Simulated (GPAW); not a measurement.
# KTaO3: convergence and level of theory in optics, part 2 of 2

How far do the settings move the optical read-outs of KTaO3?

GPAW 26.7.0; DFT, PBE, plane-wave PAW (GPAW data sets), scalar-relativistic, RPA, optical limit.

So far. Step 5 (Scissors of 3 eV): ε∞ goes from 4.72 to 3.63 and the main peak goes from 5.11 to 8.11 eV, at about the same cost with the bands' step included (this step alone took 21 s, against 21 s). Step 6 (ALDA kernel): ε∞ goes from 4.72 to 4.84 and the main peak stays at 5.11 eV, at about the same cost with the bands' step included (this step alone took 27 s, against 21 s).

**7. ALDA kernel with scissors of 0.5 eV (continued)**

Level of this step: DFT, PBE, plane-wave PAW (GPAW data sets), scalar-relativistic, linear-response TDDFT with the ALDA kernel, optical limit (GPAW).

The runs together. Table of Im ε by photon energy; read off at these points:

| photon energy (eV) | base run | ALDA kernel with scissors of 0.5 eV |
| --- | --- | --- |
| 0.000 | 0 | 0 |
| 0.250 | 0.00691 | 0.00519 |
| 0.500 | 0.0141 | 0.0105 |
| 0.750 | 0.0220 | 0.0163 |
| 1.000 | 0.0309 | 0.0225 |
| 1.250 | 0.0417 | 0.0297 |
| 1.500 | 0.0552 | 0.0382 |
| 1.750 | 0.0734 | 0.0486 |
| 2.000 | 0.100 | 0.0619 |
| 2.250 | 0.145 | 0.0802 |
| 2.500 | 0.246 | 0.107 |
| 2.750 | 0.658 | 0.154 |
| 3.000 | 1.57 | 0.257 |
| 3.250 | 1.64 | 0.682 |
| 3.500 | 1.61 | 1.62 |
| 3.750 | 3.93 | 1.69 |
| 3.936 | 6.11 | 1.47 |
| 4.000 | 5.94 | 1.67 |
| 4.250 | 3.32 | 4.12 |
| 4.425 | 1.89 | 6.31 |
| 4.500 | 1.90 | 6.10 |
| 4.750 | 3.18 | 3.39 |
| 5.000 | 5.67 | 2.01 |
| 5.125 | 6.72 | 2.43 |
| 5.250 | 5.14 | 3.43 |
| 5.500 | 3.12 | 6.06 |
| 5.615 | 3.13 | 7.02 |
| 5.750 | 4.43 | 5.27 |
| 5.969 | 6.03 | 3.40 |
| 6.000 | 6.00 | 3.23 |
| 6.250 | 4.81 | 4.72 |
| 6.500 | 2.47 | 6.16 |
| 6.750 | 1.52 | 4.69 |
| 7.000 | 0.870 | 2.34 |
| 7.250 | 0.876 | 1.43 |
| 7.500 | 1.53 | 0.824 |
| 7.750 | 1.69 | 0.863 |
| 8.000 | 1.82 | 1.54 |
| 8.250 | 2.74 | 1.69 |
| 8.500 | 1.93 | 1.82 |
| 8.750 | 2.76 | 2.76 |
| 9.000 | 3.94 | 1.96 |
| 9.218 | 4.28 | 2.61 |
| 9.250 | 4.26 | 2.84 |
| 9.500 | 3.88 | 4.10 |
| 9.750 | 3.53 | 4.45 |
| 10.000 | 4.04 | 4.13 |
| 10.250 | 4.47 | 3.80 |
| 10.376 | 5.46 | 4.01 |
| 10.500 | 5.07 | 4.17 |
| 10.750 | 3.09 | 4.55 |
| 11.000 | 2.33 | 5.03 |
| 11.250 | 1.99 | 3.04 |
| 11.500 | 1.61 | 2.37 |
| 11.750 | 1.73 | 2.02 |
| 12.000 | 1.56 | 1.71 |
| 12.250 | 1.58 | 1.83 |
| 12.500 | 1.45 | 1.67 |
| 12.750 | 1.53 | 1.72 |
| 13.000 | 1.72 | 1.54 |
| 13.250 | 2.00 | 1.64 |
| 13.500 | 1.71 | 1.82 |
| 13.750 | 2.01 | 2.07 |

ε∞ goes from 4.72 to 4.57 and the main peak goes from 5.11 to 5.61 eV, at about the same cost with the bands' step included (this step alone took 28 s, against 21 s). Kernel and scissors change together here, so their effects are mixed.

**8. ALDA kernel with scissors of 1 eV**

File df.py:

```python
from gpaw.response.df import DielectricFunction

df = DielectricFunction('full.gpw', frequencies={'type': 'nonlinear', 'domega0': 0.03, 'omega2': 8},
                        ecut=70,
                        eta=0.12,
                        nbands=56,
                        eshift=1,
                        txt='df.txt')
for direction in ['x']:
    df.get_dielectric_function(xc='ALDA', direction=direction, filename=f'df_{direction}.csv')
```

The run is started by

```bash
$ OMP_NUM_THREADS=1 python df.py
```

What it wrote:

```text
Using integrator: PointIntegrator
NonLinearFrequencyDescriptor(from 0.000 to 102.839 eV, 543 points)
Nonperiodic BCs:  [False False False]
Using integrator: PointIntegrator
NonLinearFrequencyDescriptor(from 0.000 to 102.839 eV, 543 points)
Nonperiodic BCs:  [False False False]

Calculating chi0 body with:
    Ground state adapter containing:
    Number of spins: 1
    Number of kpoints: 512
    Number of irreducible kpoints: 35
    Number of completely occupied states: 20
    Number of partially occupied states: 20

    Linear response parametrization:
    q_c: [0.0, 0.0, 0.0]
[...]
Calculating chi0 optical extensions with:
    Ground state adapter containing:
    Number of spins: 1
    Number of kpoints: 512
    Number of irreducible kpoints: 35
    Number of completely occupied states: 20
    Number of partially occupied states: 20

    Linear response parametrization:
    Number of frequency points: 543
    Planewave cutoff: 70.0
    Number of bands: 56
    Number of planewaves: 81
    Broadening (eta): 0.12
Integrating chi0 head and wings.

Symmetries of q_c:
    Direct symmetries (Uq -> q): 48
    Indirect symmetries (TUq -> q): 0
In total 48 allowed symmetries.

35 groups of equivalent kpoints. 93.1640625% reduction.

Integral kind: spectral function wings
```

The job ended after 28 s (1 thread of Arm Neoverse V1, shared host; peak memory 1.1 GiB).

Numbers from this step:

| Quantity | Value |
| --- | --- |
| electronic dielectric constant ε∞, mean over x, y and z (by symmetry where fewer were run) | 4.347 |
| main peak of Im epsilon, first axis | 6.108 eV |

The Im ε has structure finer than the step of the table below, so its rows give means over 0.5 eV, whole bins alone (the curve runs from 0 to 14.0 eV). Peaks (eV: height): base run 3.94: 6.11, 5.12: 6.72, 5.97: 6.04, 8.21: 2.84, 10.38: 5.46; ALDA kernel with scissors of 1 eV 4.93: 6.32, 6.12: 7.01, 6.99: 6.21, 9.22: 2.87, 11.40: 5.53.

The runs together. The Im ε by photon energy; means over each step:

| photon energy (eV) | base run | ALDA kernel with scissors of 1 eV |
| --- | --- | --- |
| 0.5 | 0.0142 | 0.00799 |
| 1.0 | 0.0312 | 0.0168 |
| 1.5 | 0.0560 | 0.0277 |
| 2.0 | 0.103 | 0.0426 |
| 2.5 | 0.293 | 0.0662 |
| 3.0 | 1.47 | 0.114 |
| 3.5 | 1.92 | 0.309 |
| 4.0 | 5.15 | 1.51 |
| 4.5 | 2.30 | 2.01 |
| 5.0 | 5.27 | 5.32 |
| 5.5 | 3.73 | 2.44 |
| 6.0 | 5.43 | 5.55 |
| 6.5 | 2.79 | 3.90 |
| 7.0 | 1.00 | 5.57 |
| 7.5 | 1.43 | 2.66 |
| 8.0 | 2.06 | 0.957 |
| 8.5 | 2.24 | 1.43 |
| 9.0 | 3.83 | 2.07 |
| 9.5 | 3.89 | 2.27 |
| 10.0 | 3.94 | 3.97 |
| 10.5 | 4.65 | 4.11 |
| 11.0 | 2.37 | 4.09 |
| 11.5 | 1.70 | 4.64 |
| 12.0 | 1.59 | 2.40 |
| 12.5 | 1.52 | 1.79 |
| 13.0 | 1.73 | 1.71 |
| 13.5 | 1.85 | 1.63 |

ε∞ goes from 4.72 to 4.35 and the main peak goes from 5.11 to 6.11 eV, at about the same cost with the bands' step included (this step alone took 28 s, against 21 s). Kernel and scissors change together here, so their effects are mixed.

**9. Runs side by side**

Times include the step that made the bands; memory is that of the last step alone.

Times are for 1 thread of Arm Neoverse V1, shared host. The series side by side:

| no. | run | electronic dielectric constant ε∞, mean over x, y and z (by symmetry where fewer were run) | main peak of Im epsilon, first axis (eV) | time | memory (GiB) |
| --- | --- | --- | --- | --- | --- |
| 1 | dielectric function, RPA | 4.723 | 5.114 | 2 min | 0.44 |
| 2 | scissors of 2 eV | 3.898 | 7.111 | 2 min | 0.44 |
| 3 | scissors of 3 eV | 3.628 | 8.113 | 2 min | 0.44 |
| 4 | ALDA kernel | 4.841 | 5.107 | 2.1 min | 1.1 |
| 5 | ALDA kernel with scissors of 0.5 eV | 4.573 | 5.607 | 2.1 min | 1.1 |
| 6 | ALDA kernel with scissors of 1 eV | 4.347 | 6.108 | 2.1 min | 1.1 |

**10. Outcome**

- electronic dielectric constant ε∞, mean over x, y and z (by symmetry where fewer were run) (RPA): 4.72
- main peak of Im epsilon, first axis: 5.11 eV

ε∞ moves most in “scissors of 3 eV” (-23 %), “scissors of 2 eV” (-17 %) and “ALDA kernel with scissors of 1 eV” (-8 %). On the mesh the gap is 2.18 eV and the least direct gap 2.80 eV, so on this mesh the band edges lie at different points. Across the runs of step 9 the electronic dielectric constant ε∞, mean over x, y and z (by symmetry where fewer were run) runs from 3.63 (scissors of 3 eV) to 4.84 (ALDA kernel). In the base spectrum excitons and phonon-assisted transitions are missing; PBE gaps are as a rule too small, which pulls the onset down and ε∞ up. Spin-orbit coupling is left out although heavy atoms are present. The sum runs over mesh points, so small or evenly spaced maxima can still be ripples of the mesh. In this version of GPAW the matrix elements of the optical limit are incomplete, which can lower ε − 1 by up to a tenth where first-row anions or d states rule, and shift it by more in d metals.

[Machine, clock and banner lines and Python warnings are left out of the logs.]

[Logs are printed without paths, hosts, clocks, repeated set-up lines and the standing remarks that a program may print on its own settings, such as how far it seeks lower states.]

[Hosts, paths, dates, database ids (printed as entryN), source tags and the programs' standing remarks are cut or masked in the printed files.]
